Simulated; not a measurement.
# Charge state −1 of S_P-In_B in BP (F-43m)

Wanted: the geometry of S_P-In_B at charge −1 in BP (F-43m), and the states that it brings. We take a cell of 54 host atoms with 1 P and 1 B taken out and 1 S and 1 In put in.

Main program and level: unnamed code; plane-wave PAW DFT, r2SCAN; relaxation and single points of a defect supercell at fixed charge in a uniform background.

### Step 1. Set-up

The cell holds 54 atoms: 26 B, 26 P, 1 S and 1 In. Cell: a = 9.623 Å, b = 9.623 Å, c = 9.623 Å, α = 60.0°, β = 60.0°, γ = 60.0°. It derives from BP (space group F-43m). Nearest the centre at fractional (0.292, 0.625, 0.625): In35 at 0.98 Å, S10 at 0.98 Å, P16 at 2.47 Å, P12 at 2.47 Å, P28 at 2.47 Å, B17 at 2.47 Å, B33 at 2.47 Å, B29 at 2.47 Å. The cell carries charge −1.

As a file:

```xyz
54
Lattice="0.0000 6.8046 6.8046 6.8046 0.0000 6.8046 6.8046 6.8046 0.0000" Properties=species:S:1:pos:R:3 pbc="T T T"
B     0.0000    0.0000    0.0000
P     3.4023    3.4023    3.4023
B     2.2682    2.2682    0.0000
P     5.6705    5.6705    3.4023
B     4.5364    4.5364    0.0000
P     7.9386    7.9386    3.4023
B     2.2682    0.0000    2.2682
P     5.6705    3.4023    5.6705
B     4.5364    2.2682    2.2682
S     7.9386    5.6705    5.6705
B     6.8046    4.5364    2.2682
P    10.2068    7.9386    5.6705
B     4.5364    0.0000    4.5364
P     7.9386    3.4023    7.9386
B     6.8046    2.2682    4.5364
P    10.2068    5.6705    7.9386
B     9.0727    4.5364    4.5364
P    12.4750    7.9386    7.9386
B     0.0000    2.2682    2.2682
P     3.4023    5.6705    5.6705
B     2.2682    4.5364    2.2682
P     5.6705    7.9386    5.6705
B     4.5364    6.8046    2.2682
P     7.9386   10.2068    5.6705
B     2.2682    2.2682    4.5364
P     5.6705    5.6705    7.9386
B     4.5364    4.5364    4.5364
P     7.9386    7.9386    7.9386
B     6.8046    6.8046    4.5364
P    10.2068   10.2068    7.9386
B     4.5364    2.2682    6.8046
P     7.9386    5.6705   10.2068
B     6.8046    4.5364    6.8046
P    10.2068    7.9386   10.2068
In    9.0727    6.8046    6.8046
P    12.4750   10.2068   10.2068
B     0.0000    4.5364    4.5364
P     3.4023    7.9386    7.9386
B     2.2682    6.8046    4.5364
P     5.6705   10.2068    7.9386
B     4.5364    9.0727    4.5364
P     7.9386   12.4750    7.9386
B     2.2682    4.5364    6.8046
P     5.6705    7.9386   10.2068
B     4.5364    6.8046    6.8046
P     7.9386   10.2068   10.2068
B     6.8046    9.0727    6.8046
P    10.2068   12.4750   10.2068
B     4.5364    4.5364    9.0727
P     7.9386    7.9386   12.4750
B     6.8046    6.8046    9.0727
P    10.2068   10.2068   12.4750
B     9.0727    9.0727    9.0727
P    12.4750   12.4750   12.4750
```

Known beforehand: the electronic dielectric constant, 9.31, and the static one, 9.42, computed on the host (DFPT, PBEsol, on the r2SCAN cell), and a cell off the functional's own equilibrium shifts the ionic part.

The cell's shortest repeat is 9.6 Å.

### Step 2. Geometry, r2SCAN

Random displacements of about 0.05 Å break the site symmetry at the start, so that the relaxation can reach a distorted minimum if there is one. Forces are taken on a 2×2×2 shifted mesh. The cell holds 1 electron more than the neutral one, with a uniform background that keeps it neutral on the whole.

qm1.relax/input.yaml

```yaml
crystal:
  lattice:
    - [0.0, 2.26818541, 2.26818541]
    - [2.26818541, 0.0, 2.26818541]
    - [2.26818541, 2.26818541, 0.0]
  atoms:
    - { symbol: B, position: [0.0, 0.0, 0.0] }
    - { symbol: P, position: [0.75, 0.75, 0.75] }
  supercell: [3, 3, 3]
  defects:
    - { substitution: { at: 9, symbol: S } }
    - { substitution: { at: 34, symbol: In } }
total_charge: -1
basis:
  ecutwfc: 500
  xc_grid: 2
hamiltonian:
  xc: r2scan
  pseudopotentials: { kind: paw, paw: { folder: soft_1 } }
kpoints:
  mp_grid: { grid: [2, 2, 2], shift: [0.5, 0.5, 0.5] }
scf:
  occupations: { method: fixed }
  max_iter: 60
output:
  forces: true
  charged_corrections:
    epsilon: 9.31
    static_epsilon: 9.42
    defect_position: [0.291667, 0.625, 0.625]
relax:
  f_tol: 0.02
  max_steps: 80
  random_displacement: { amplitude: 0.05, seed: 2422 }
checkpoint:
  write: "../qm1.relax.run"
  compress: false
  write_wavefunctions: true
  write_every: 100000
```

The run is started by

```console
> dft run input.yaml --threads 4 --pin off --max-ram 7536MiB --backend cpu --events-out ev --progress --plain --runs-dir out
```

Numbers of over 12 decimals in the logs are rounded to 6 here.

What it wrote:

```text
[... repeated set-up lines and file paths are left out, and long positions are rounded to six places ...]
Engine: dft, aarch64-unknown-linux-gnu
Pseudopotentials: kind: paw
Pseudopotential: B, paw, valence charge 3, recommended cutoff 500 eV (meta_gga), soft_1/B.paw
Pseudopotential: P, paw, valence charge 5, recommended cutoff 500 eV (meta_gga), soft_1/P.paw
Pseudopotential: S, paw, valence charge 6, recommended cutoff 500 eV (meta_gga), soft_1/S.paw
Pseudopotential: In, paw, valence charge 13, recommended cutoff 500 eV (meta_gga), soft_1/In.paw
Functional definition: r2SCAN
  parameter k0 = 0.174
  parameter k1 = 0.065
  parameter a1 = 4.9479
  exchange = r2scan_x(k0 = k0, k1 = k1, a1 = a1)
  correlation = r2scan_c
Crystal: 54 atoms, lattice volume = 630.129 Å³
Basis set: ecut = 500 eV, 16049 PW (Γ), exchange–correlation on 144×144×144 points (8 copies of the dense FFT grid, shifted against one another)
Bands: 168, of which v1, the nominal top of the filled ones, is band 114 counted from 1 (113 counted from 0)
Symmetry: 1 space group operations
k-points: 4 of 8 (time reversal used)
Non-local potential: B, projectors of the file, l = 0: 2, l = 1: 2, l = 2: 1
Non-local potential: P, projectors of the file, l = 0: 2, l = 1: 2, l = 2: 1
Non-local potential: S, projectors of the file, l = 0: 2, l = 1: 2, l = 2: 1
Non-local potential: In, projectors of the file, l = 0: 2, l = 1: 2, l = 2: 2, l = 3: 1
PAW form: soft (Blöchl's): semilocal exchange-correlation on the pseudo side does not see the compensation charge
PAW frozen core: B, regenerated for the run's functional (the file was generated under x = pbe(κ = 0.804, μ = 0.219515), c = pbe(β = 0.066725))
PAW frozen core: P, regenerated for the run's functional (the file was generated under x = pbe(κ = 0.804, μ = 0.219515), c = pbe(β = 0.066725))
PAW frozen core: S, regenerated for the run's functional (the file was generated under x = pbe(κ = 0.804, μ = 0.219515), c = pbe(β = 0.066725))
PAW frozen core: In, regenerated for the run's functional (the file was generated under x = pbe(κ = 0.804, μ = 0.219515), c = pbe(β = 0.066725))
PAW one-centre angular grid: B, 302 points (default); XC on 223 of its mesh's 2233 points in the sphere
PAW one-centre angular grid: P, 302 points (default); XC on 160 Gauss nodes
PAW one-centre angular grid: S, 302 points (default); XC on 160 Gauss nodes
PAW one-centre angular grid: In, 590 points (default); XC on 160 Gauss nodes
Initial density: superposition of atomic densities (chi_scale 0.1, normalization cell, long waves kept (reshape's long-wave potential 0.08 eV rms))
Initial wavefunctions: pseudopotential atomic-orbital guess
Functional: x = r2scan, c = r2scan; τ floored in thin density (d = 2e-4 eV/Å³)
SCF iter   1: F=—  HF=-30335.954971 eV  |F-HF|=—  |Δ(HF+E_count)|=         —  Δρ=8.49e-2  dr2=5.26e1  dr2_τ=5.73e0  ethr=3.10e-3  ⟨swp⟩=6.8  Hψ=2587  notcnv=0  defer=201
preconditioner: auto → Resta (q_TF=auto, 2.303 Å⁻¹)  ε∞=4.4  [insulator: Δε(μ)=0.041 eV  Ē_g=12.169 eV  n_scr=136 (ndim 8)  ℏωp=22.3 eV  f_vac=0.000  ε∞_Penn≈4.4]
SCF iter   2: F=—  HF=-30326.605950 eV  |F-HF|=—  |Δ(HF+E_count)|=    9.35e0  Δρ=4.22e-2  dr2=1.07e1  dr2_τ=2.54e-1  ethr=3.10e-3  ⟨swp⟩=4.0  Hψ=1202  notcnv=0  defer=201
SCF iter   3: F=—  HF=-30325.514108 eV  |F-HF|=—  |Δ(HF+E_count)|=    1.09e0  Δρ=9.00e-3  dr2=5.41e-1  dr2_τ=2.05e-2  ethr=3.10e-3  ⟨swp⟩=4.2  Hψ=1204  notcnv=0  defer=201
SCF iter   4: F=—  HF=-30325.530792 eV  |F-HF|=—  |Δ(HF+E_count)|=   1.67e-2  Δρ=1.56e-3  dr2=1.45e-2  dr2_τ=9.70e-4  ethr=2.37e-4  ⟨swp⟩=4.0  Hψ=964  notcnv=0  defer=208
SCF iter   5: F=—  HF=-30325.534533 eV  |F-HF|=—  |Δ(HF+E_count)|=   3.74e-3  Δρ=4.00e-4  dr2=1.14e-3  dr2_τ=7.77e-5  ethr=6.37e-6  ⟨swp⟩=4.5  Hψ=1219  notcnv=0  defer=208
SCF iter   6: F=—  HF=-30325.534486 eV  |F-HF|=—  |Δ(HF+E_count)|=   4.66e-5  Δρ=8.11e-5  dr2=4.29e-5  dr2_τ=2.85e-6  ethr=5.01e-7  ⟨swp⟩=2.0  Hψ=1130  notcnv=0  defer=208
SCF iter   7: F=-30325.534484 eV  HF=-30325.534486 eV  |F-HF|=2.04e-6  |Δ(HF+E_count)|=   3.81e-7  Δρ=1.94e-5  dr2=2.97e-6  dr2_τ=1.15e-7  ethr=4.39e-9  ⟨swp⟩=7.5  Hψ=2622  notcnv=0
SCF 1 converged in 7 iterations: F = -30325.534484 eV  dr2 = 2.97e-6
  greatest PAW one-centre occupation: 0.977 electrons in one spin orbital (limit 2), on the In atom at site 34 (counted from 0), in its partial waves of l = 2
relax step   1: F+E_penalty+E_count = -30325.53448443 eV  Δ(F+E_penalty+E_count) = +0.000e0 eV  max|allowed force component| = 1.014e1 eV/Å  Δτ_max = 0.0000 Å  (7 SCF iters, dr2 threshold 1.00e-5 eV, accepted)
[... the SCF cycles and remarks between the steps are left out from here to the last step ...]
relax step   2: F+E_penalty+E_count = -30332.78351303 eV  Δ(F+E_penalty+E_count) = -7.249e0 eV  max|allowed force component| = 3.470e0 eV/Å  Δτ_max = 0.1949 Å  (5 SCF iters, dr2 threshold 1.00e-4 eV, accepted)
relax step   3: F+E_penalty+E_count = -30334.95548511 eV  Δ(F+E_penalty+E_count) = -2.172e0 eV  max|allowed force component| = 1.945e-1 eV/Å  Δτ_max = 0.1714 Å  (5 SCF iters, dr2 threshold 1.00e-4 eV, accepted)
relax step   4: F+E_penalty+E_count = -30334.96878707 eV  Δ(F+E_penalty+E_count) = -1.330e-2 eV  max|allowed force component| = 7.227e-2 eV/Å  Δτ_max = 0.0114 Å  (5 SCF iters, dr2 threshold 2.36e-6 eV, accepted)
relax step   5: F+E_penalty+E_count = -30334.96980656 eV  Δ(F+E_penalty+E_count) = -1.019e-3 eV  max|allowed force component| = 2.570e-2 eV/Å  Δτ_max = 0.0127 Å  (5 SCF iters, accepted)
SCF iter   1: F=—  HF=-30334.969994 eV  |F-HF|=—  |Δ(HF+E_count)|=         —  Δρ=1.65e-4  dr2=1.85e-4  dr2_τ=2.07e-4  ethr=5.54e-7  ⟨swp⟩=5.0  Hψ=1418  notcnv=0  defer=208
SCF iter   2: F=—  HF=-30334.970127 eV  |F-HF|=—  |Δ(HF+E_count)|=   1.33e-4  Δρ=8.80e-5  dr2=3.62e-5  dr2_τ=4.71e-7  ethr=8.12e-8  ⟨swp⟩=2.0  Hψ=1160  notcnv=0  defer=207
SCF iter   3: F=—  HF=-30334.969914 eV  |F-HF|=—  |Δ(HF+E_count)|=   2.13e-4  Δρ=2.03e-5  dr2=2.31e-6  dr2_τ=1.50e-7  ethr=1.59e-8  ⟨swp⟩=2.0  Hψ=941  notcnv=0  defer=197
SCF iter   4: F=-30334.969914 eV  HF=-30334.969914 eV  |F-HF|=1.70e-8  |Δ(HF+E_count)|=   1.12e-8  Δρ=4.29e-6  dr2=9.53e-8  dr2_τ=4.39e-9  ethr=4.39e-11  ⟨swp⟩=4.2  Hψ=2871  notcnv=0
SCF 6 converged in 4 iterations: F = -30334.969914 eV  dr2 = 9.53e-8
relax step   6: F+E_penalty+E_count = -30334.96991439 eV  Δ(F+E_penalty+E_count) = -1.078e-4 eV  max|allowed force component| = 8.051e-3 eV/Å  Δτ_max = 0.0031 Å  (4 SCF iters, accepted)
NSCF: frozen V_eff on 4 k-points
the band table was solved once a step of the walk had ended and its energy, with any forces and stress, was formed, with the checks that follow a solve (4101 applications of the Hamiltonian). They found nothing against the state; [...]
iter 1 solved again at ethr=4.18e-11 eV; its pass at ethr=3.10e-3 eV (dr2=9.53e-8 eV) is discarded
SCF iter   1: F=—  HF=-30334.969914 eV  |F-HF|=—  |Δ(HF+E_count)|=         —  Δρ=4.29e-6  dr2=9.53e-8  dr2_τ=4.39e-9  ethr=4.18e-11  ⟨swp⟩=1.0  Hψ=1880  notcnv=0
SCF iter   2: F=-30334.969914 eV  HF=-30334.969914 eV  |F-HF|=8.86e-9  |Δ(HF+E_count)|=   1.89e-8  Δρ=2.53e-6  dr2=3.36e-8  dr2_τ=4.01e-10  ethr=4.18e-11  ⟨swp⟩=4.0  Hψ=1838  notcnv=0
SCF 7 converged in 2 iterations: F = -30334.969914 eV  dr2 = 3.36e-8
NSCF: frozen V_eff on 4 k-points
the band table was solved once a step of the walk had ended and its energy, with any forces and stress, was formed, with the checks that follow a solve (2540 applications of the Hamiltonian). They found nothing against the state; [...]
SCF converged after 2 iterations
Free energy (F): -30334.969914 eV
Harris-Foulkes:  -30334.969914 eV  (|F-HF|=8.86e-9)
Internal energy: -30334.969914 eV  (E = F + TS)
E sigma→0 (E₀):  -30334.969914 eV
Fermi energy:    11.216003 eV
--- Per-component energies (eV) ---
  E_band       = 545.534386
  E_kinetic    = 3516.434724
  E_local      = -2988.191100  (includes V_loc(G=0)·N_el)
  E_nonlocal   = 1378.860549
  E_hartree    = 1057.567511
  E_xc         = -2879.068578
  E_vxc        = -3052.511089  (∫ρ·V_xc dr)
  E_paw        = -21640.825135  (= ΣΔE_a)
  E_vpaw       = -565.458488  (= ΣTr[D̂ρ^β])
  E_aug_tail   = -0.000059  (compensation charges beyond the density's cutoff)
  E_vtau       = 141.263922  (kinetic-family band-sum trace: ∫τ·v_τ [+ j·A + Jᵃ·Aᵃ] dr)
  E_ewald      = -8777.762214
  E_core_change = -1.985613  (= ΣΔE_core)
  E_smearing   = -0.000000  (= −TS)
  E_closure    = 0.000000  (closes the sum)
  E_deformation_potential = -16.672316  (in the stress; not in F)
  Σ components = -30334.969914   (vs F -30334.969914, Δ=0.00e0)
--- Forces (eV/Å), atoms counted from 1 ---
  atom   1  B      0.00037660    -0.00046044    -0.00045314
  atom   2  P     -0.00157365    -0.00026521    -0.00024904
  [... 2 atoms left out ...]
  atom   5  B     -0.00023801     0.00019564    -0.00151117
  [... 4 atoms left out ...]
  atom  10  S      0.00710092     0.00813090     0.00804993
  [... 1 atom left out ...]
  atom  12  P     -0.00030460    -0.00006687    -0.00084592
  atom  13  B     -0.00025101    -0.00146808     0.00027141
  [... 2 atoms left out ...]
  atom  16  P     -0.00024876    -0.00089322    -0.00025267
  atom  17  B      0.00221983    -0.00670363    -0.00645988
  [... 10 atoms left out ...]
  atom  28  P     -0.00184179     0.00024696    -0.00011563
  atom  29  B     -0.00538791     0.00316140    -0.00578401
  [... 3 atoms left out ...]
  atom  33  B     -0.00541555    -0.00594181     0.00306736
  [... 1 atom left out ...]
  atom  35  In     0.00021748     0.00034252     0.00054638
  [... 19 atoms left out ...]
  max |Σ_I F_I| component: 4.87e-3 eV/Å
--- Charged-cell corrections in eV (Makov–Payne, q = -1.000 e, ε = 9.420) ---
  F (periodic)     = -30334.969914  (uncorrected; the corrections below are reported, never added to it)
  E_corr1          = +0.257494  (monopole, q²α_M/2εL)
  F Makov-Payne    = -30334.712420  (F + E_corr1; no measured alignment; for a localised charge, not one spread in a band: unchecked)
  no potential alignment in this run, which stands beside a crystal: run the host's input off dft write-host-input, and read the two finished runs by dft place-levels (neither reads a slab, a wire or a sheet, whose cell leaves a vacuum)
--- Band table (eV) ---
  k-point 0: bands = ["-7.4866", "-6.4621", "-5.8541", "-5.8541", [... 160 left out ...] "16.1045", "16.1193", "16.1193", "17.0155"]
  k-point 1: bands = ["-7.4531", "-6.2435", "-5.9826", "-5.8597", [... 160 left out ...] "16.0232", "16.0306", "16.0703", "16.1996"]
  [... further k-points left out ...]
--- Relaxed structure (6 steps of the walk, 6 accepted, 0 SCFs on fresh bases) ---
  F+E_penalty+E_count = -30334.96991439 eV   max|allowed force component| = 8.051e-3 eV/Å
  atoms:
    - { symbol: B, position: [-0.001625, 0.001027, 0.001288] }
    - { symbol: P, position: [0.249939, 0.249449, 0.249712] }
    [... 2 atoms left out ...]
    - { symbol: B, position: [-0.007036, 0.006303, 0.667861] }
    [... 4 atoms left out ...]
    - { symbol: S, position: [0.234262, 0.569092, 0.569355] }
    [... 1 atom left out ...]
    - { symbol: P, position: [0.233939, 0.568759, 0.959963] }
    - { symbol: B, position: [-0.007036, 0.667599, 0.006565] }
    [... 2 atoms left out ...]
    - { symbol: P, position: [0.233940, 0.959698, 0.569023] }
    - { symbol: B, position: [-0.010715, 0.669620, 0.669884] }
    [... 10 atoms left out ...]
    - { symbol: P, position: [0.624860, 0.568769, 0.569028] }
    - { symbol: B, position: [0.334794, 0.324108, 0.669880] }
    [... 3 atoms left out ...]
    - { symbol: B, position: [0.334795, 0.669617, 0.324372] }
    [... 1 atom left out ...]
    - { symbol: In, position: [0.333174, 0.668011, 0.668279] }
    [... 19 atoms left out ...]
```

Elapsed: 2.8 min, on 4 threads of Arm Neoverse V1, shared host; peak memory 3.1 GiB; 11 min of CPU time.

Step by step:

```csv
step,energy less that of the first step (eV),largest force component (eV/Å)
1,0.0000,10.1388
2,-7.2490,3.4699
3,-9.4210,0.1945
4,-9.4343,0.0723
5,-9.4353,0.0257
6,-9.4354,0.0081
```

The atoms that moved most (Å, from the sites as typed, ahead of the random displacement, the mean shift of all atoms taken out):

```csv
atom,dx,dy,dz,length
S10,-0.200,-0.200,-0.200,0.346
P12,0.187,0.188,-0.204,0.335
P16,0.187,-0.204,0.187,0.335
P28,-0.204,0.187,0.187,0.335
B17,0.034,-0.049,-0.049,0.077
B29,-0.049,0.034,-0.049,0.077
B33,-0.049,-0.049,0.034,0.077
B25,-0.001,0.043,-0.038,0.057
```

The largest force component ends at 0.0081 eV/Å, within the tolerance of 0.02 eV/Å. The energy fell by 9.44 eV, counted from the randomly displaced start.

Neighbours of the ideal centre at the end:

```csv
atom,distance (Å)
In35,1.004
S10,1.328
B33,2.542
B29,2.544
B17,2.553
P28,2.774
P16,2.783
P12,2.785
```

[end of part 1 of 2]

[Logs are printed without paths, hosts, clocks, repeated set-up lines and the standing remarks that a program may print on its own settings, such as how far it seeks lower states.]

[Hosts, paths, dates, database ids (printed as entryN), source tags and the programs' standing remarks are cut or masked in the printed files.]

[A defect's name tells the site on which it was built; relaxed atoms can leave that site.]

[For some hosts the program warned that the k-mesh of the response run may be too coarse for force constants and the static dielectric constant; such warnings are not shown here.]
